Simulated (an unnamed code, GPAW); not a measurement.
# Pb2SO (model structure): what the settings do to the optical spectrum

How far do the settings move the optical read-outs of Pb2SO (model structure)? The cell was made here by substitution or stacking, whether or not such a phase is known. It was built so: 1 of the 2 S atoms of the cell replaced by O in the Cmcm structure of PbS. The cell is first relaxed with the unnamed code.

Main program and level: GPAW 26.7.0; DFT, LDA, plane-wave PAW (GPAW data sets), scalar-relativistic, RPA, optical limit.

## 1. Starting point

It takes space group Amm2 (No. 38, orthorhombic). Conventional cell: a = 3.980 Å, b = 3.869 Å, c = 11.145 Å, α = 90.00°, β = 90.00°, γ = 90.00°. Nearest to Pb lie 1 O at 2.50 Å and 4 S at 2.78 Å. Nearest to Pb lie 1 S at 2.50 Å and 4 O at 2.78 Å. Nearest to S lie 5 Pb at 2.50 to 2.78 Å. Nearest to O lie 5 Pb at 2.50 to 2.78 Å. 1 of the 2 S atoms of the cell replaced by O in the Cmcm structure of PbS. Farther neighbours and most contacts between anions are not listed.

## 2. Relaxation

Spectra hang on bond lengths, so the cell is first brought to its minimum.

This step: DFT, LDA, plane-wave PAW, default files, scalar-relativistic, relaxation (unnamed code).

Input file input.yaml:

```yaml
crystal:
  lattice:
    - [1.93452174, -5.57238348, 0.0]
    - [1.93452174, 5.57238348, 0.0]
    - [0.0, 0.0, 3.98010946]
  atoms:
    - { symbol: Pb, position: [0.13056335, 0.86943665, 0.25] }
    - { symbol: Pb, position: [0.86943665, 0.13056335, 0.75] }
    - { symbol: S, position: [0.64520291, 0.35479709, 0.75] }
    - { symbol: O, position: [0.35479709, 0.64520291, 0.25] }
kpoints:
  mp_grid: { grid: [6, 6, 6] }
scf:
  occupations: { method: fermi_dirac, width: 0.05 }
hamiltonian:
  xc: lda
output:
  forces: true
  stress: true
  write_density: true
  write_potential: true
  elf: true
  volumetric_format: npy
relax:
  f_tol: 0.02
  max_steps: 50
  cell: {}
```

Launch:

```sh
dft run input.yaml --threads 1 --pin off --max-ram 4096MiB --backend cpu --events-out ev --progress --plain --runs-dir out
```

Numbers of over 12 decimals in the logs are rounded to 6 here.

Log:

```text
Engine: dft, aarch64-unknown-linux-gnu
Pseudopotentials: kind: paw
Pseudopotential: Pb, paw, valence charge 14, recommended cutoff 420 eV (normal), Pb.paw
Pseudopotential: S, paw, valence charge 6, recommended cutoff 420 eV (normal), S.paw
Pseudopotential: O, paw, valence charge 6, recommended cutoff 420 eV (normal), O.paw
Functional definition: SPW92
  exchange = slater_x
  correlation = pw_c
[...]
cell:  # Å, volume = 84.0447 Å³
    - [1.930633, -5.488433, 0.0]
    - [1.930633, 5.488433, 0.0]
    - [0.0, 0.0, 3.965812]
  atoms:
    - { symbol: Pb, position: [0.141133, 0.858867, 0.25] }
    - { symbol: Pb, position: [0.880321, 0.119679, 0.750000] }
    - { symbol: S, position: [0.636991, 0.363009, 0.750000] }
    - { symbol: O, position: [0.341555, 0.658445, 0.25] }
[key lines of the parts left out:]
SCF converged after 8 iterations
Free energy (F): -24629.300795 eV
Fermi energy:    9.682712 eV
P = ⅓ Tr σ = -0.0029 GPa (-0.029 kbar)
```

Run time: 94 s. Hardware: 1 thread of Arm Neoverse V2, shared host; peak memory 0.37 GiB.

Relaxation path:

| step | energy less that of the first step (eV) | largest force component (eV/Å) | pressure (GPa) | volume (Å³) |
| --- | --- | --- | --- | --- |
| 1 | 0.0000 | 1.1975 | -1.31 | 85.81 |
| 2 | -0.2591 | 0.3099 | 0.48 | 83.39 |
| 3 | -0.2374 | 0.9032 | 1.80 | 84.24 |
| 4 | -0.2759 | 0.0453 | -0.16 | 84.52 |
| 5 | -0.2777 | 0.0280 | 0.12 | 84.02 |
| 6 | -0.2777 | 0.0200 | -0.02 | 84.18 |
| 7 | -0.2778 | 0.0013 | 0.00 | 84.12 |
| 8* | -0.2759 | 0.0013 | -0.04 | 84.12 |
| 9 | -0.2760 | 0.0003 | 0.00 | 84.04 |
| 10* | -0.2759 | 0.0003 | 0.00 | 84.04 |

Relaxation steps marked * repeat the geometry before them on a plane-wave basis chosen anew for their cell, so energy and pressure can jump there. Relaxation step 3 was tried and not accepted.

Forces are held to the 4 operations that the run works with; a distortion that breaks them can't arise in this run.

| conventional cell, symmetrised | before | after | change |
| --- | --- | --- | --- |
| a (Å) | 3.980 | 3.966 | -0.4 % |
| b (Å) | 3.869 | 3.861 | -0.2 % |
| c (Å) | 11.145 | 10.977 | -1.5 % |
| volume (Å³/atom) | 21.45 | 21.01 | -2.1 % |

The atoms that moved most (Å, as changes of fractional coordinates times the final cell):

| atom | dx | dy | dz | length |
| --- | --- | --- | --- | --- |
| O4 | 0.000 | 0.145 | 0.000 | 0.145 |
| Pb2 | 0.000 | -0.119 | 0.000 | 0.119 |
| Pb1 | 0.000 | -0.116 | 0.000 | 0.116 |
| S3 | 0.000 | 0.090 | 0.000 | 0.090 |

Final coordinates:

```xyz
4
Lattice="1.9306 -5.4884 0.0000 1.9306 5.4884 0.0000 0.0000 0.0000 3.9658" Properties=species:S:1:pos:R:3 pbc="T T T"
Pb    1.9306    3.9392    0.9915
Pb    1.9306   -4.1747    2.9744
S     1.9306   -1.5037    2.9744
O     1.9306    1.7392    0.9915
```

The relaxation ends with a largest force component of 3.0e-4 eV/Å and a pressure of 0.00 GPa.

## 3. Ground state

The self-consistent density comes first; it also tells whether there is a gap, which decides the occupations and the need for a Drude term.

This step: DFT, LDA, plane-wave PAW (GPAW data sets), scalar-relativistic, ground state (GPAW 26.7.0).

Input file gs.py:

```python
from ase import Atoms
from ase.dft.bandgap import bandgap
from gpaw import GPAW, PW, FermiDirac

atoms = Atoms(['Pb', 'Pb', 'S', 'O'],
              cell=[[1.93063272, -5.48843336, 0.00000000],
                    [1.93063272, 5.48843336, 0.00000000],
                    [0.00000000, 0.00000000, 3.96581250]],
              scaled_positions=[[0.14113275, 0.85886725, 0.25000000],
                                [0.88032124, 0.11967876, 0.75000000],
                                [0.63699059, 0.36300941, 0.75000000],
                                [0.34155542, 0.65844458, 0.25000000]],
              pbc=[True, True, True])
atoms.calc = GPAW(mode=PW(450), xc='LDA', kpts={'size': (6, 6, 6), 'gamma': True},
                  occupations=FermiDirac(0.05), maxiter=150, txt='gs.txt')
print('energy (eV)', atoms.get_potential_energy())
print('Fermi level (eV)', atoms.calc.get_fermi_level())
print('valence electrons', atoms.calc.get_number_of_electrons())
print('gap (eV)', bandgap(atoms.calc, output=None)[0])
print('direct gap (eV)', bandgap(atoms.calc, direct=True, output=None)[0])
atoms.calc.write('gs.gpw')
```

Launch:

```sh
OMP_NUM_THREADS=1 python gs.py
```

Log:

```text
__  _  _
 | _ |_)|_||  |
 |__||  | ||/\| - 26.7.0

Versions:
  Python: 3.12.14
  ASE:    3.29.0
  Numpy:  2.5.5
  Scipy:  1.18.1
  Libxc:  7.0.0

Input parameters:
  mode=PW(ecut=450.000000),
  kpts=MonkhorstPack(size=(6, 6, 6), gamma=True),
  maxiter=150,
  occupations=Occupations(name='fermi-dirac', width=0.05, fixmagmom=False),
  xc=XC(name='LDA')

Diagonalizing LCAO Hamiltonian
Converting LCAO to pw mode

[...]
| band index |      eig [eV] | occ [0-2] |
|          0 |       -11.001 |     2.000 |
|        ... |               |           |
|         12 |        -0.968 |     2.000 |
|         13 |         0.641 |     2.000 |
[...]
|         24 |        13.602 |     0.000 |
|         25 |        13.744 |     0.000 |

No gap
No difference between direct/indirect transitions

--- standard output ---
energy (eV) -21.062392
Fermi level (eV) 6.952436
valence electrons 40.0
gap (eV) 0.0
direct gap (eV) 0.0
[key lines of the parts left out:]
Converged in 10 steps
Free energy:     -21.063352
dipole moment: (0.000007, -4.673860, 1.286129)  # |e|*Ang
```

This step gave:

- energy: -21.06 eV
- Fermi energy: 6.952 eV
- electrons: 40

There are states at the Fermi level within the smearing, so the occupations stay smeared and the carriers get a Drude term.

## 4. Bands for the response

At the fixed density, many empty bands are solved on the mesh of the response, since the spectrum sums over them.

This step: DFT, LDA, plane-wave PAW (GPAW data sets), scalar-relativistic, bands at fixed density (GPAW 26.7.0).

Input file nscf.py:

```python
from ase.dft.bandgap import bandgap
from gpaw import GPAW, FermiDirac

calc = GPAW('gs.gpw').fixed_density(kpts={'size': (10, 10, 8), 'gamma': True}, nbands=67, convergence={'bands': 61},
                                    occupations=FermiDirac(0.05), txt='nscf.txt')
print('gap (eV)', bandgap(calc, output=None)[0])
print('direct gap (eV)', bandgap(calc, direct=True, output=None)[0])
print('top band over the Fermi level (eV)', min(calc.get_eigenvalues(kpt=k)[60] for k in range(len(calc.get_ibz_k_points()))) - calc.get_fermi_level())
calc.write('full.gpw', mode='all')
```

Launch:

```sh
OMP_NUM_THREADS=1 python nscf.py
```

Log:

```text
Diagonalizing LCAO Hamiltonian
Converting LCAO to pw mode
convergence criteria:
- Maximum integral of absolute [eigenst]ate change: 4e-08 eV^2 / valence electron
maximum number of iterations: 150

SCF iterations
|iter     |      energy | eigst |  dens |
|iter:   1||             | +3.45 |       |
|iter:   2||             | +2.27 |       |
|iter:   3||             | +1.25 |       |
[...]
|iter:  15||             | -6.69 |       |
|iter:  16||             | -7.15 |       |
|iter:  17||             | -7.55c|       |
SCF steps: 17
  __  _  _
 | _ |_)|_||  |
 |__||  | ||/\| - 26.7.0

Versions:
  Python: 3.12.14
  ASE:    3.29.0
  Numpy:  2.5.5
  Scipy:  1.18.1
  Libxc:  7.0.0

Input parameters:
  mode=PW(ecut=450.000000),
  convergence={'bands': 61},
  gpts=array([30, 30, 20]),
  kpts=MonkhorstPack(size=(10, 10, 8), gamma=True),
  maxiter=150,
  nbands=67,
  occupations=Occupations(name='fermi-dirac', width=0.05, fixmagmom=False),
  parallel={},
  xc=XC(name='LDA')

--- standard output ---
gap (eV) 0.0
direct gap (eV) 0.0
top band over the Fermi level (eV) 28.110300
```

## 5. Dielectric function, RPA

Transitions between filled and empty bands, summed over the zone, give the optical response, so mesh, band count and broadening shape it.

The induced potential is part of this response.

This step: DFT, LDA, plane-wave PAW (GPAW data sets), scalar-relativistic, RPA, optical limit (GPAW 26.7.0).

Input file df.py:

```python
from gpaw.response.df import DielectricFunction

df = DielectricFunction('full.gpw', frequencies={'type': 'nonlinear', 'domega0': 0.03, 'omega2': 8},
                        ecut=50,
                        eta=0.2,
                        nbands=61,
                        rate=0.1,
                        txt='df.txt')
for direction in ['x', 'y', 'z']:
    df.get_dielectric_function(xc='RPA', direction=direction, filename=f'df_{direction}.csv')
```

Launch:

```sh
OMP_NUM_THREADS=1 python df.py
```

Log:

```text
Using integrator: PointIntegrator
NonLinearFrequencyDescriptor(from 0.000 to 49.084 eV, 463 points)
Nonperiodic BCs:  [False False False]
Using integrator: PointIntegrator
NonLinearFrequencyDescriptor(from 0.000 to 49.084 eV, 463 points)
Nonperiodic BCs:  [False False False]
Using integrator: PointIntegrator

Calculating chi0 body with:
    Ground state adapter containing:
    Number of spins: 1
    Number of kpoints: 800
    Number of irreducible kpoints: 227
    Number of completely occupied states: 19
    Number of partially occupied states: 21

[...]
Integral kind: spectral function wings

Calculating drude chi0 with:
    Number of frequency points:463
    Plasma frequency decay rate: 0.1 eV

    Ground state adapter containing:
    Number of spins: 1
    Number of kpoints: 800
    Number of irreducible kpoints: 227
    Number of completely occupied states: 19
    Number of partially occupied states: 21

Symmetries of q_c:
    Direct symmetries (Uq -> q): 2
    Indirect symmetries (TUq -> q): 2
In total 4 allowed symmetries.

227 groups of equivalent kpoints. 71.625% reduction.

Integral kind: intraband
Plasma frequency:
[[0.93+0.j 0.  -0.j 0.  +0.j]
 [0.  -0.j 0.88+0.j 0.  -0.j]
 [0.  +0.j 0.  -0.j 0.55+0.j]]
```

Read-outs, printed or worked out from the files:

```
centre of weight of the strongest loss peak in the window : 15.75 eV
```

Sum at mesh points, not converged in k. Table of Im ε by photon energy; read off at these points:

| photon energy (eV) | E ∥ x | E ∥ y | E ∥ z |
| --- | --- | --- | --- |
| 1.0 | 8.70 | 4.52 | 11.7 |
| 1.3 | 11.8 | 4.39 | 10.9 |
| 2.0 | 9.39 | 5.72 | 11.7 |
| 2.7 | 18.1 | 11.9 | 26.2 |
| 3.0 | 16.4 | 14.7 | 19.4 |
| 4.0 | 12.3 | 11.8 | 11.4 |
| 5.0 | 7.61 | 8.59 | 7.42 |
| 6.0 | 5.25 | 5.23 | 5.02 |
| 7.0 | 2.80 | 3.42 | 3.01 |
| 8.0 | 2.50 | 3.03 | 2.54 |
| 9.0 | 2.20 | 2.12 | 1.99 |
| 10.0 | 2.02 | 2.28 | 1.80 |
| 11.0 | 1.62 | 2.23 | 1.57 |
| 12.0 | 1.26 | 1.48 | 1.22 |
| 13.0 | 1.18 | 1.16 | 1.06 |
| 14.0 | 0.903 | 0.869 | 0.914 |
| 15.0 | 0.602 | 0.757 | 0.642 |
| 16.0 | 0.452 | 0.594 | 0.454 |
| 17.0 | 0.427 | 0.532 | 0.432 |
| 18.0 | 0.523 | 0.559 | 0.505 |
| 19.0 | 0.537 | 0.622 | 0.546 |
| 20.0 | 0.566 | 0.662 | 0.608 |
| 21.0 | 0.660 | 0.626 | 0.659 |
| 22.0 | 0.586 | 0.518 | 0.597 |
| 23.0 | 0.512 | 0.440 | 0.468 |
| 24.0 | 0.328 | 0.341 | 0.354 |

The most distinct maxima of the Im ε (E ∥ x) lie at 1.35 and 2.66 eV, the highest at 2.66 eV.

## 6. Carrier damping, 0.4 eV

The carriers' scattering rate is a typed number in the Drude term.

Edit df.py of step 5 so:

```diff
@@ -6,5 +6,5 @@
                         nbands=61,
-                        rate=0.1,
+                        rate=0.4,
                         txt='df.txt')
-for direction in ['x', 'y', 'z']:
+for direction in ['x']:
     df.get_dielectric_function(xc='RPA', direction=direction, filename=f'df_{direction}.csv')
```

Launch:

```sh
OMP_NUM_THREADS=1 python df.py
```

Log:

```text
Using integrator: PointIntegrator
NonLinearFrequencyDescriptor(from 0.000 to 49.084 eV, 463 points)
Nonperiodic BCs:  [False False False]
Using integrator: PointIntegrator
NonLinearFrequencyDescriptor(from 0.000 to 49.084 eV, 463 points)
Nonperiodic BCs:  [False False False]
Using integrator: PointIntegrator

Calculating chi0 body with:
    Ground state adapter containing:
    Number of spins: 1
    Number of kpoints: 800
    Number of irreducible kpoints: 227
    Number of completely occupied states: 19
    Number of partially occupied states: 21

[...]
Integral kind: spectral function wings

Calculating drude chi0 with:
    Number of frequency points:463
    Plasma frequency decay rate: 0.4 eV

    Ground state adapter containing:
    Number of spins: 1
    Number of kpoints: 800
    Number of irreducible kpoints: 227
    Number of completely occupied states: 19
    Number of partially occupied states: 21

Symmetries of q_c:
    Direct symmetries (Uq -> q): 2
    Indirect symmetries (TUq -> q): 2
In total 4 allowed symmetries.

227 groups of equivalent kpoints. 71.625% reduction.

Integral kind: intraband
Plasma frequency:
[[0.93+0.j 0.  -0.j 0.  +0.j]
 [0.  -0.j 0.88+0.j 0.  -0.j]
 [0.  +0.j 0.  -0.j 0.55+0.j]]
```

The runs together. The Im ε by photon energy; read off at these points:

| photon energy (eV) | base run | carrier damping, 0.4 eV |
| --- | --- | --- |
| 0.50 | 6.18 | - |
| 1.00 | 8.70 | - |
| 1.35 | 11.9 | 12.0 |
| 1.50 | 11.5 | 11.7 |
| 2.00 | 9.39 | 9.45 |
| 2.50 | 17.1 | 17.1 |
| 2.66 | 18.2 | 18.2 |
| 3.00 | 16.4 | 16.4 |
| 3.50 | 14.0 | 14.0 |
| 4.00 | 12.3 | 12.3 |
| 4.50 | 9.07 | 9.07 |
| 5.00 | 7.61 | 7.61 |
| 5.50 | 6.34 | 6.35 |
| 6.00 | 5.25 | 5.25 |
| 6.50 | 3.81 | 3.81 |
| 7.00 | 2.80 | 2.80 |
| 7.50 | 2.51 | 2.51 |
| 8.00 | 2.50 | 2.50 |
| 8.50 | 2.12 | 2.12 |
| 9.00 | 2.20 | 2.20 |
| 9.50 | 1.92 | 1.92 |
| 10.00 | 2.02 | 2.02 |
| 10.50 | 2.08 | 2.08 |
| 11.00 | 1.62 | 1.62 |
| 11.50 | 1.45 | 1.45 |
| 12.00 | 1.26 | 1.26 |
| 12.50 | 1.23 | 1.23 |
| 13.00 | 1.18 | 1.18 |
| 13.50 | 1.03 | 1.03 |
| 14.00 | 0.903 | 0.903 |
| 14.50 | 0.729 | 0.729 |
| 15.00 | 0.602 | 0.602 |
| 15.50 | 0.492 | 0.493 |
| 16.00 | 0.452 | 0.452 |
| 16.50 | 0.451 | 0.451 |
| 17.00 | 0.427 | 0.427 |
| 17.50 | 0.462 | 0.462 |
| 18.00 | 0.523 | 0.523 |
| 18.50 | 0.572 | 0.572 |
| 19.00 | 0.537 | 0.537 |
| 19.50 | 0.549 | 0.549 |
| 20.00 | 0.566 | 0.566 |
| 20.50 | 0.616 | 0.616 |
| 21.00 | 0.660 | 0.660 |
| 21.50 | 0.661 | 0.661 |
| 22.00 | 0.586 | 0.586 |
| 22.50 | 0.586 | 0.586 |
| 23.00 | 0.512 | 0.512 |
| 23.50 | 0.394 | 0.394 |
| 24.00 | 0.328 | 0.328 |
| 24.50 | 0.306 | 0.306 |

The centre of weight of the strongest loss peak stays at 15.8 eV.

## 7. One more variant

In this try the input is made faulty on purpose, to show what that does.

Edit df.py of step 6 so:

```diff
@@ -6,3 +6,4 @@
                         nbands=61,
-                        rate=0.4,
+                        rate=0.1,
+                        intraband=False,
                         txt='df.txt')
```

Launch:

```sh
OMP_NUM_THREADS=1 python df.py
```

Log:

```text
Using integrator: PointIntegrator
NonLinearFrequencyDescriptor(from 0.000 to 49.084 eV, 463 points)
Nonperiodic BCs:  [False False False]
Using integrator: PointIntegrator
NonLinearFrequencyDescriptor(from 0.000 to 49.084 eV, 463 points)
Nonperiodic BCs:  [False False False]

Calculating chi0 body with:
    Ground state adapter containing:
    Number of spins: 1
    Number of kpoints: 800
    Number of irreducible kpoints: 227
    Number of completely occupied states: 19
    Number of partially occupied states: 21

    Linear response parametrization:
    q_c: [0.0, 0.0, 0.0]
    Number of frequency points: 463
    Planewave cutoff: 50.0
    Number of bands: 61
    Number of planewaves: 69
    Broadening (eta): 0.2

Integrating chi0 body.

Symmetries of q_c:
    Direct symmetries (Uq -> q): 2
    Indirect symmetries (TUq -> q): 2
In total 4 allowed symmetries.

227 groups of equivalent kpoints. 71.625% reduction.

Integral kind: spectral function

Calculating chi0 optical extensions with:
    Ground state adapter containing:
    Number of spins: 1
    Number of kpoints: 800
    Number of irreducible kpoints: 227
    Number of completely occupied states: 19
    Number of partially occupied states: 21

    Linear response parametrization:
    Number of frequency points: 463
    Planewave cutoff: 50.0
    Number of bands: 61
    Number of planewaves: 69
    Broadening (eta): 0.2
Integrating chi0 head and wings.

Symmetries of q_c:
    Direct symmetries (Uq -> q): 2
    Indirect symmetries (TUq -> q): 2
In total 4 allowed symmetries.

227 groups of equivalent kpoints. 71.625% reduction.

Integral kind: spectral function wings
```

The run finished. A setting was moved off its sound value on purpose, so it serves as a test and not as the result.

The fault put into the input: the carriers' term left out of a metal.

The base run's input doesn't have this fault.

The centre of weight of the strongest loss peak hardly moves (15.75 to 15.74 eV).

The runs together. The Im ε by photon energy; read off at these points:

| photon energy (eV) | sound run | this run |
| --- | --- | --- |
| 0.50 | 6.18 | 4.91 |
| 1.00 | 8.70 | 8.53 |
| 1.35 | 11.9 | 11.8 |
| 1.50 | 11.5 | 11.5 |
| 2.00 | 9.39 | 9.37 |
| 2.50 | 17.1 | 17.1 |
| 2.66 | 18.2 | 18.2 |
| 3.00 | 16.4 | 16.3 |
| 3.50 | 14.0 | 14.0 |
| 4.00 | 12.3 | 12.3 |
| 4.50 | 9.07 | 9.07 |
| 5.00 | 7.61 | 7.61 |
| 5.50 | 6.34 | 6.34 |
| 6.00 | 5.25 | 5.25 |
| 6.50 | 3.81 | 3.81 |
| 7.00 | 2.80 | 2.80 |
| 7.50 | 2.51 | 2.51 |
| 8.00 | 2.50 | 2.50 |
| 8.50 | 2.12 | 2.12 |
| 9.00 | 2.20 | 2.20 |
| 9.50 | 1.92 | 1.92 |
| 10.00 | 2.02 | 2.02 |
| 10.50 | 2.08 | 2.08 |
| 11.00 | 1.62 | 1.62 |
| 11.50 | 1.45 | 1.45 |
| 12.00 | 1.26 | 1.26 |
| 12.50 | 1.23 | 1.23 |
| 13.00 | 1.18 | 1.18 |
| 13.50 | 1.03 | 1.03 |
| 14.00 | 0.903 | 0.903 |
| 14.50 | 0.729 | 0.729 |
| 15.00 | 0.602 | 0.602 |
| 15.50 | 0.492 | 0.492 |
| 16.00 | 0.452 | 0.452 |
| 16.50 | 0.451 | 0.451 |
| 17.00 | 0.427 | 0.427 |
| 17.50 | 0.462 | 0.462 |
| 18.00 | 0.523 | 0.523 |
| 18.50 | 0.572 | 0.572 |
| 19.00 | 0.537 | 0.537 |
| 19.50 | 0.549 | 0.549 |
| 20.00 | 0.566 | 0.566 |
| 20.50 | 0.616 | 0.616 |
| 21.00 | 0.660 | 0.660 |
| 21.50 | 0.661 | 0.661 |
| 22.00 | 0.586 | 0.586 |
| 22.50 | 0.586 | 0.586 |
| 23.00 | 0.512 | 0.512 |
| 23.50 | 0.394 | 0.394 |
| 24.00 | 0.328 | 0.328 |
| 24.50 | 0.306 | 0.306 |

(Continued in part 2 of 2.)

[Machine, clock and banner lines and Python warnings are left out of the logs.]

[Logs are printed without paths, hosts, clocks, repeated set-up lines and the standing remarks that a program may print on its own settings, such as how far it seeks lower states.]

[Hosts, paths, dates, database ids (printed as entryN), source tags and the programs' standing remarks are cut or masked in the printed files.]
